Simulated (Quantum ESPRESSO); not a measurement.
## BaZrO3 (Pm-3m): functionals and potentials for phonons

How much do the vibrations of BaZrO3 (Pm-3m) move from one level of theory to another?

Main program and level: Quantum ESPRESSO 7.5; DFT LDA, scalar-relativistic, plane waves, PseudoDojo norm-conserving pseudopotentials.

The experiments to compare with:

For BaZrO3, cubic perovskite (undoped submicron crystals from molten salt synthesis), “Excitation-Dependent Photoluminescence of BaZrO3:Eu3+ Crystals” (2022, pmc:9457899) gives, by XRD Rietveld refinement: lattice constant a (a, undoped) 4.1947 ± 0.0002 Å [submicron molten-salt powder; measurement temperature not stated].

For BaZrO3, cubic perovskite (ceramic, earlier study, 10 K), “Broadband dielectric spectroscopy of Ba(Zr,Ti)O3: dynamics of relaxors and diffuse ferroelectrics” (2013, arxiv:1312.3131) quotes earlier work: static dielectric constant (static permittivity) about 40 [polycrystalline ceramic; value quoted from the authors' earlier paper].

For BaZrO3, cubic perovskite (polycrystalline, earlier work), “Lattice dynamics and Raman spectrum of BaZrO3 single crystals” (2019, arxiv:1907.02008) quotes earlier work: infrared mode (TO1 at Gamma, T1u) 116 cm⁻¹ [Literature IR value quoted for comparison; temperature and sample not stated in passage]; infrared mode (TO2 at Gamma, T1u) 214 cm⁻¹ [Literature IR value quoted for comparison; temperature and sample not stated in passage]; infrared mode (TO3 at Gamma, T1u) 520 cm⁻¹ [Literature IR value quoted for comparison; temperature and sample not stated in passage].

Most raw output is cut from this account.

## 1. The starting structure

Symmetry: Pm-3m, No. 221, cubic system. The conventional cell has a = 4.191 Å, b = 4.191 Å, c = 4.191 Å, α = 90.00°, β = 90.00°, γ = 90.00°. Ba has 12 O at 2.96 Å nearest. Nearest to Zr lie 6 O at 2.10 Å. Nearest to O lie 2 Zr at 2.10 Å and 4 Ba at 2.96 Å. Farther neighbours and most contacts between anions are not listed.

## 2. A first look

A cheap run with smearing and empty bands tells whether the crystal has a gap, which decides between fixed occupations and smearing later on.

Input file probe.in:

```
 &control
    calculation='scf',
    prefix='x',
    outdir='./tmp',
    pseudo_dir='./pseudo',
    tprnfor=.true.,
    tstress=.true.,
    verbosity='high',
 /
 &system
    ibrav=1,
    celldm(1)=7.9204847,
    nat=5,
    ntyp=3,
    ecutwfc=84.0,
    occupations='smearing',
    smearing='gaussian',
    degauss=0.01,
 /
 &electrons
    conv_thr=1.0d-07,
    mixing_beta=0.7,
    electron_maxstep=100,
 /
ATOMIC_SPECIES
 Ba    137.3270  Ba.upf
 Zr     91.2240  Zr.upf
 O      15.9990  O.upf
ATOMIC_POSITIONS crystal
 Ba     0.000000000   0.000000000   0.000000000
 Zr     0.500000000   0.500000000   0.500000000
 O      0.000000000   0.500000000   0.500000000
 O      0.500000000   0.000000000   0.500000000
 O      0.500000000   0.500000000   0.000000000
K_POINTS automatic
 4 4 4 0 0 0
```

Started as:

```bash
> OMP_NUM_THREADS=1 mpirun -n 4 pw.x -nk 4 -in probe.in > probe.out
```

Elapsed: 7.4 s, on 4 MPI ranks of Intel Xeon Platinum 8488C (Sapphire Rapids), shared host; 28 s of CPU time.

Numbers from this step:

```yaml
volume_per_atom: 14.73 Å³
pressure: -4.918 GPa
gap_on_the_k_mesh: 3.104 eV
```

A gap of 3.1 eV opens on this mesh, so the crystal is taken as an insulator; the start stands at -4.9 GPa.

## 3. Relaxing the cell and atoms

The relaxation runs at a cutoff a fifth above that of the response, since stress converges more slowly with the basis than frequencies do. Forces and stress are brought to rest with tight thresholds.

Input file relax.in:

```
 &control
    calculation='vc-relax',
    prefix='x',
    outdir='./tmp',
    pseudo_dir='./pseudo',
    tprnfor=.true.,
    tstress=.true.,
    forc_conv_thr=2.0d-05,
    etot_conv_thr=1.0d-07,
    nstep=40,
 /
 &system
    ibrav=1,
    celldm(1)=7.9204847,
    nat=5,
    ntyp=3,
    ecutwfc=101,
    occupations='fixed',
    nbnd=22,
 /
 &electrons
    conv_thr=1.0d-11,
    mixing_beta=0.7,
    electron_maxstep=100,
 /
 &ions
 /
 &cell
    press_conv_thr=0.2,
 /
ATOMIC_SPECIES
 Ba    137.3270  Ba.upf
 Zr     91.2240  Zr.upf
 O      15.9990  O.upf
ATOMIC_POSITIONS crystal
 Ba     0.000000000   0.000000000   0.000000000
 Zr     0.500000000   0.500000000   0.500000000
 O      0.000000000   0.500000000   0.500000000
 O      0.500000000   0.000000000   0.500000000
 O      0.500000000   0.500000000   0.000000000
K_POINTS automatic
 6 6 6 0 0 0
```

Started as:

```bash
> OMP_NUM_THREADS=1 mpirun -n 4 pw.x -nk 4 -in relax.in > relax.out
```

Run time: 78 s. Hardware: 4 MPI ranks; 5.2 min of CPU time.

Relaxation path:

| step | energy less that of the first step (eV) | largest force (eV/Å) | pressure (GPa) | volume (Å³) |
| --- | --- | --- | --- | --- |
| 1 | 0.0000 | 0.0000 | -4.91 | 73.63 |
| 2 | -0.0333 | 0.0000 | -0.84 | 71.80 |
| 3 | -0.0343 | 0.0000 | 0.04 | 71.44 |
| 4 | -0.0343 | 0.0000 | 0.00 | 71.46 |
| 5 | -0.0343 | 0.0000 | 0.00 | 71.46 |
| 6 | -0.0342 | 0.0000 | 0.00 | 71.46 |

```csv
"conventional cell, symmetrised",before,after,change
a (Å),4.191,4.150,-1.0 %
b (Å),4.191,4.150,-1.0 %
c (Å),4.191,4.150,-1.0 %
volume (Å³/atom),14.73,14.29,-3.0 %
```

The relaxed structure:

```
CELL_PARAMETERS angstrom
4.14965 0.00000 0.00000
0.00000 4.14965 0.00000
0.00000 0.00000 4.14965
ATOMIC_POSITIONS crystal
Ba 0.00000 0.00000 0.00000
Zr 0.50000 0.50000 0.50000
O 0.00000 0.50000 0.50000
O 0.50000 0.00000 0.50000
O 0.50000 0.50000 0.00000
```

The last row of the table of steps is pw.x's closing run on a basis chosen anew for the final cell, so its energy can jump.

This step gave:

```yaml
volume_per_atom: 14.29 Å³
pressure: 0 GPa
gap_on_the_k_mesh: 3.173 eV
```

The volume changes by -3.0 % from the cell with which this run began.

## 4. Ground state

Perturbation theory inherits every error of the wavefunctions, so the threshold is set near the limit of the arithmetic. With a gap, occupations are fixed, which also allows the response to an electric field.

Input file scf.in:

```
 &control
    calculation='scf',
    prefix='x',
    outdir='./tmp',
    pseudo_dir='./pseudo',
    tprnfor=.true.,
    tstress=.true.,
 /
 &system
    ibrav=1,
    celldm(1)=7.84169287,
    nat=5,
    ntyp=3,
    ecutwfc=84.0,
    occupations='fixed',
    nbnd=22,
 /
 &electrons
    conv_thr=1.0d-12,
    mixing_beta=0.7,
    electron_maxstep=100,
 /
ATOMIC_SPECIES
 Ba    137.3270  Ba.upf
 Zr     91.2240  Zr.upf
 O      15.9990  O.upf
ATOMIC_POSITIONS crystal
 Ba     0.000000000   0.000000000   0.000000000
 Zr     0.500000000   0.500000000   0.500000000
 O      0.000000000   0.500000000   0.500000000
 O      0.500000000   0.000000000   0.500000000
 O      0.500000000   0.500000000   0.000000000
K_POINTS automatic
 8 8 8 0 0 0
```

Started as:

```bash
> OMP_NUM_THREADS=1 mpirun -n 4 pw.x -nk 4 -in scf.in > scf.out
```

Run time: 27 s. Hardware: 4 MPI ranks.

Read from the output:

- pressure: -0.03 GPa

The cell stands at -0.03 GPa, close enough for phonons.

## 5. Zone-centre response

At q = 0 one unit cell holds all displacements; symmetry groups them into irreducible representations that are solved one by one. The response to a field gives ε∞ and the Born charges, which polar modes need.

Input file ph.in:

```
phonons
 &inputph
    prefix='x',
    outdir='./tmp',
    fildyn='g.dyn',
    tr2_ph=1.0d-18,
    epsil=.true.,
 /
0.000000000000 0.000000000000 0.000000000000
```

Started as:

```bash
> OMP_NUM_THREADS=1 mpirun -n 4 ph.x -nk 4 -in ph.in > ph.out
```

Run time: 13 min. Hardware: 4 MPI ranks.

This step gave:

* miss of the charge sum rule: 7.80e-4 e
* largest acoustic frequency at the zone centre before the sum rule: 1.39 cm⁻¹
* highest optical zone-centre mode (no LO-TO term): 524.5 cm⁻¹
* lowest optical zone-centre mode: 97.66 cm⁻¹
* mean high-frequency dielectric constant: 4.894
* largest Born charge in size (third of the trace): 6.111 e

Born charge (rows field, columns displacement), before the sum rule (e), principal values of the symmetric part by kind of site:

| atom | atoms with these values | low | middle | high | mean |
| --- | --- | --- | --- | --- | --- |
| Ba1 | 1 | 2.74 | 2.74 | 2.74 | 2.74 |
| Zr2 | 1 | 6.11 | 6.11 | 6.11 | 6.11 |
| O3 | 3 | -4.80 | -2.03 | -2.03 | -2.95 |

In full for Ba1:

```
2.74 0.00 0.00
0.00 2.74 0.00
0.00 0.00 2.74
```

High-frequency dielectric tensor:

```
4.89 0.00 0.00
0.00 4.89 0.00
0.00 0.00 4.89
```

The acoustic modes at Γ come out as far as 1.4 cm⁻¹ from zero, where they should vanish, a small numerical error; the Born charges miss their sum rule by 7.8e-4 e, which is good.

## 6. Modes with the sum rule

A rigid shift of the crystal must cost nothing, but grids and finite bases break this; the acoustic sum rule is imposed before the matrix is diagonalised again. With Born charges the intensities follow, and the static dielectric tensor.

Input file dynmat.in:

```
 &input
    fildyn='g.dyn',
    asr='simple',
    fileig='dynmat.eig',
    lperm=.true.,
 /
```

Started as:

```bash
> dynmat.x -in dynmat.in > dynmat.out
```

Run time: 0.59 s. Hardware: 1 thread.

This step gave:

```
lowest optical zone-centre mode : 97.65 cm⁻¹
mean static dielectric constant : 63.61
```

Unit eigenvectors of the mass-weighted matrix after the sum rule; no LO-TO term. The modes at Γ (shares of kinetic energy by element, %):

| mode | frequency (cm⁻¹) | symmetry | Ba % | Zr % | O % |
| --- | --- | --- | --- | --- | --- |
| 1 | 0.0 | acoustic | 50 | 33 | 17 |
| 2 | 0.0 | acoustic | 50 | 33 | 17 |
| 3 | 0.0 | acoustic | 50 | 33 | 17 |
| 4 | 97.6 | T1u | 42 | 9 | 49 |
| 5 | 97.6 | T1u | 42 | 9 | 49 |
| 6 | 97.6 | T1u | 42 | 9 | 49 |
| 7 | 173.1 | T2u | 0 | 0 | 100 |
| 8 | 173.1 | T2u | 0 | 0 | 100 |
| 9 | 173.1 | T2u | 0 | 0 | 100 |
| 10 | 194.8 | T1u | 8 | 56 | 36 |
| 11 | 194.8 | T1u | 8 | 56 | 36 |
| 12 | 194.8 | T1u | 8 | 56 | 36 |
| 13 | 524.6 | T1u | 0 | 2 | 97 |
| 14 | 524.6 | T1u | 0 | 2 | 97 |
| 15 | 524.6 | T1u | 0 | 2 | 97 |

Displacements in mode 4 (97.6 cm⁻¹), the largest set to 1:
```
Ba1 -0.12  0.48  0.05
Zr2  0.07 -0.27 -0.03
O3   0.15 -1.00 -0.11
O4   0.25 -0.59 -0.11
O5   0.25 -1.00 -0.06
```

Displacements in mode 8 (173.1 cm⁻¹), the largest set to 1:
```
Ba1  0.00  0.00  0.00
Zr2  0.00  0.00  0.00
O3   0.00 -0.17  1.00
O4  -0.28  0.00 -1.00
O5   0.28  0.17  0.00
```

Degenerate modes summed, no LO-TO term. Infrared lines, with heights relative to the strongest:

```
position (cm⁻¹)  lines merged  label  IR intensity, relative
             98             3    T1u                      58
            173             3    T2u                     0.0
            195             3    T1u                      94
            525             3    T1u                     100
```

Static dielectric tensor (ions relaxed, fixed cell):

```
63.61  0.00  0.00
 0.00 63.61  0.00
 0.00  0.00 63.61
```

The rule moves no optical mode by more than 0.1 cm⁻¹.

## 7. Modes along a direction of q (1 0 0)

A longitudinal polar mode sets up a macroscopic field that stiffens it; the term hangs on the direction from which q goes to zero.

Input file dynmat.in:

```
 &input
    fildyn='g.dyn',
    asr='simple',
    fileig='dynmat.eig',
    q(1)=1.0,
    q(2)=0.0,
    q(3)=0.0,
 /
```

Started as:

```bash
> dynmat.x -in dynmat.in > dynmat.out
```

It took 0.59 s on 1 thread.

Read from the output:

| Property | Result |
| --- | --- |
| highest mode moved by the LO-TO term | 713.9 cm⁻¹ |

Zone-centre frequencies as printed; negative means imaginary. Modes:

```
mode  frequency (cm⁻¹)
   1                 0
   2                 0
   3                 0
   4             97.65
   5             97.65
   6             137.8
   7             173.1
   8             173.1
   9             173.1
  10             194.8
  11             194.8
  12             365.6
  13             524.5
  14             524.5
  15             713.9
```

The field moves 3 modes; the highest of them now lies at 714 cm⁻¹, where the highest that moved away lay at 524.

## 8. Relaxation, PBE+D3(BJ), GBRV ultrasoft

Each level has its own equilibrium cell, and frequencies belong to that cell.

The potential files change with the level, under the same file names as before.

This step: DFT PBE+D3(BJ), scalar-relativistic, plane waves, GBRV ultrasoft pseudopotentials (Quantum ESPRESSO 7.5).

relax.in, as its differences from that of step 3:

```diff
@@ -13,8 +13,12 @@
     ibrav=1,
-    celldm(1)=7.9204847,
+    celldm(1)=7.84169287,
     nat=5,
     ntyp=3,
-    ecutwfc=101,
+    ecutwfc=54,
+    ecutrho=324.0,
     occupations='fixed',
     nbnd=22,
+    vdw_corr='grimme-d3',
+    dftd3_version=4,
+    dftd3_threebody=.false.,
  /
```

Started as:

```bash
> OMP_NUM_THREADS=1 mpirun -n 4 pw.x -nk 4 -in relax.in > relax.out
```

Elapsed: 57 s, on 4 MPI ranks.

Step by step:

```csv
step,energy less that of the first step (eV),largest force (eV/Å),pressure (GPa),volume (Å³)
1,0.0000,0.0000,6.93,71.46
2,-0.0606,0.0000,0.85,74.01
3,-0.0616,0.0000,0.06,74.38
4,-0.0616,0.0000,0.00,74.41
5,-0.0616,0.0000,0.00,74.41
6,-0.0649,0.0000,0.01,74.41
```

```
conventional cell, symmetrised  before  after  change
                         a (Å)   4.150  4.206  +1.4 %
                         b (Å)   4.150  4.206  +1.4 %
                         c (Å)   4.150  4.206  +1.4 %
              volume (Å³/atom)   14.29  14.88  +4.1 %
```

The relaxed structure:

```
CELL_PARAMETERS angstrom
4.20608 0.00000 0.00000
0.00000 4.20608 0.00000
0.00000 0.00000 4.20608
ATOMIC_POSITIONS crystal
Ba 0.00000 0.00000 0.00000
Zr 0.50000 0.50000 0.50000
O 0.00000 0.50000 0.50000
O 0.50000 0.00000 0.50000
O 0.50000 0.50000 0.00000
```

This step gave:

- volume per atom: 14.88 Å³
- pressure: 0.01200 GPa
- gap on the k-mesh: 3.211 eV

The volume changes by +4.1 % from the cell with which this run began.

## 9. Self-consistent run for the response, PBE+D3(BJ), GBRV ultrasoft

scf.in, as its differences from that of step 4:

```diff
@@ -10,8 +10,12 @@
     ibrav=1,
-    celldm(1)=7.84169287,
+    celldm(1)=7.9483396,
     nat=5,
     ntyp=3,
-    ecutwfc=84.0,
+    ecutwfc=45.0,
+    ecutrho=270.0,
     occupations='fixed',
     nbnd=22,
+    vdw_corr='grimme-d3',
+    dftd3_version=4,
+    dftd3_threebody=.false.,
  /
```

Started as:

```bash
> OMP_NUM_THREADS=1 mpirun -n 4 pw.x -nk 4 -in scf.in > scf.out
```

It took 15 s on 4 MPI ranks; 59 s of CPU time.

Numbers from this step:

| Quantity | Value |
| --- | --- |
| pressure | 0.09900 GPa |

## 10. Hessian of the dispersion term, PBE+D3(BJ), GBRV ultrasoft

The dispersion term is no part of the electronic response, so its second derivatives are made apart and read by ph.x.

Input file d3hess.in:

```
 &input
    prefix='x',
    outdir='./tmp',
    step=0.001,
 /
```

Started as:

```bash
> d3hess.x -in d3hess.in > d3hess.out
```

Wall time 3.8 s (1 thread).

## 11. Zone-centre response, PBE+D3(BJ), GBRV ultrasoft

It starts from a fresh copy of the ground state of step 9.

ph.in is that of step 5.

Started as:

```bash
> OMP_NUM_THREADS=1 mpirun -n 4 ph.x -nk 4 -in ph.in > ph.out
```

The job ended after 7.5 min (4 MPI ranks; 30 min of CPU time).

This step gave:

- miss of the charge sum rule: 0.005830 e
- largest acoustic frequency at the zone centre before the sum rule: 4.03 cm⁻¹
- highest optical zone-centre mode (no LO-TO term): 490.3 cm⁻¹
- lowest optical zone-centre mode: 101.8 cm⁻¹
- mean high-frequency dielectric constant: 4.866
- largest Born charge in size (third of the trace): 6.119 e

Born charge (rows field, columns displacement), before the sum rule (e), principal values of the symmetric part by kind of site:

```
atom  atoms with these values    low  middle   high   mean
 Ba1                        1   2.76    2.76   2.76   2.76
 Zr2                        1   6.12    6.12   6.12   6.12
  O3                        3  -4.85   -2.01  -2.01  -2.96
```

In full for Ba1:

```
2.76 0.00 0.00
0.00 2.76 0.00
0.00 0.00 2.76
```

The acoustic modes at Γ come out as far as 4.0 cm⁻¹ from zero, where they should vanish, a small numerical error; the Born charges miss their sum rule by 0.0058 e, which is good.

## 12. Modes with the sum rule, PBE+D3(BJ), GBRV ultrasoft

Input file dynmat.in:

```
 &input
    fildyn='g.dyn',
    asr='simple',
    fileig='dynmat.eig',
    lperm=.true.,
 /
```

Started as:

```bash
> dynmat.x -in dynmat.in > dynmat.out
```

It took 0.58 s on 1 thread.

Numbers from this step:

```yaml
highest_optical_zone_centre_mode_no_lo_to_term: 490.2 cm⁻¹
lowest_optical_zone_centre_mode: 101.7 cm⁻¹
mean_static_dielectric_constant: 61.26
```

Unit eigenvectors of the mass-weighted matrix after the sum rule; no LO-TO term. Modes at Γ, with each element's share of the kinetic energy:

```
mode  frequency (cm⁻¹)  Ba %  Zr %  O %
   1               0.0    50    33   17
   2               0.0    50    33   17
   3               0.0    50    33   17
   4             101.7    44    11   45
   5             101.7    44    11   45
   6             101.7    44    11   45
   7             187.6     6    55   39
   8             187.6     6    55   39
   9             187.6     6    55   39
  10             189.1     0     0  100
  11             189.1     0     0  100
  12             189.1     0     0  100
  13             490.2     0     1   99
  14             490.2     0     1   99
  15             490.2     0     1   99
```

With PBE+D3(BJ) and GBRV ultrasoft the highest optical mode lies at 490 cm⁻¹, -6.5 % from the first level, in a cell 4.1 % larger.

## 13. A frozen mode, PBE+D3(BJ), GBRV ultrasoft

The atoms are moved along one mode, by 0.015 Å at most in any Cartesian component, and the restoring forces give its frequency without the response code: a check of the response kernel of this functional.

Input file frozen.in:

```
 &control
    calculation='scf',
    prefix='x',
    outdir='./tmp',
    pseudo_dir='./pseudo',
    tprnfor=.true.,
 /
 &system
    ibrav=1,
    celldm(1)=7.9483396,
    nat=5,
    ntyp=3,
    ecutwfc=45.0,
    ecutrho=270.0,
    occupations='fixed',
    nbnd=22,
    vdw_corr='grimme-d3',
    dftd3_version=4,
    dftd3_threebody=.false.,
 /
 &electrons
    conv_thr=1.0d-11,
    mixing_beta=0.7,
    electron_maxstep=100,
 /
ATOMIC_SPECIES
 Ba    137.3270  Ba.upf
 Zr     91.2240  Zr.upf
 O      15.9990  O.upf
ATOMIC_POSITIONS crystal
 Ba     0.000000134  -0.000038390   0.000000000
 Zr     0.500000656   0.499819795   0.500000000
 O     -0.000011365   0.498895241   0.500000000
 O      0.500003527   0.003566266   0.500000000
 O      0.500003527   0.498895241   0.000000000
K_POINTS automatic
 8 8 8 0 0 0
```

Started as:

```bash
> OMP_NUM_THREADS=1 mpirun -n 4 pw.x -nk 4 -in frozen.in > frozen.out
```

Wall time 48 s (4 MPI ranks).

Numbers from this step:

| Property | Result |
| --- | --- |
| gap on the k-mesh | 3.212 eV |
| frequency from the forces | 490.5 cm⁻¹ |
| frequency from linear response | 490.2 cm⁻¹ |

The forces give 490.5 cm⁻¹ against 490.2 cm⁻¹ from linear response after the sum rule.

## 14. Check by a frozen phonon, PBE+D3(BJ), GBRV ultrasoft

frozen.in, as its differences from that of step 13:

```diff
@@ -30,7 +30,7 @@
 ATOMIC_POSITIONS crystal
- Ba     0.000000134  -0.000038390   0.000000000
- Zr     0.500000656   0.499819795   0.500000000
- O     -0.000011365   0.498895241   0.500000000
- O      0.500003527   0.003566266   0.500000000
- O      0.500003527   0.498895241   0.000000000
+ Ba     0.001879992   0.000194383  -0.000159457
+ Zr     0.498836671   0.499879522   0.500098700
+ O     -0.002371080   0.499630960   0.500302780
+ O      0.496433734  -0.000244908   0.500302780
+ O      0.496433734   0.499630960   0.000201294
 K_POINTS automatic
```

Wall time 75 s (4 MPI ranks).

This step gave:

```yaml
gap_on_the_k_mesh: 3.211 eV
frequency_from_the_forces: 101.8 cm⁻¹
frequency_from_linear_response: 101.7 cm⁻¹
```

The forces give 101.8 cm⁻¹ against 101.7 cm⁻¹ from linear response after the sum rule.

(Continued in part 2 of 3.)

[Host names and launcher messages were left out of these logs when they were recorded.]

[Logs are printed without paths, hosts, clocks, repeated set-up lines and the standing remarks that a program may print on its own settings, such as how far it seeks lower states.]

[Hosts, paths, dates, database ids (printed as entryN), source tags and the programs' standing remarks are cut or masked in the printed files.]
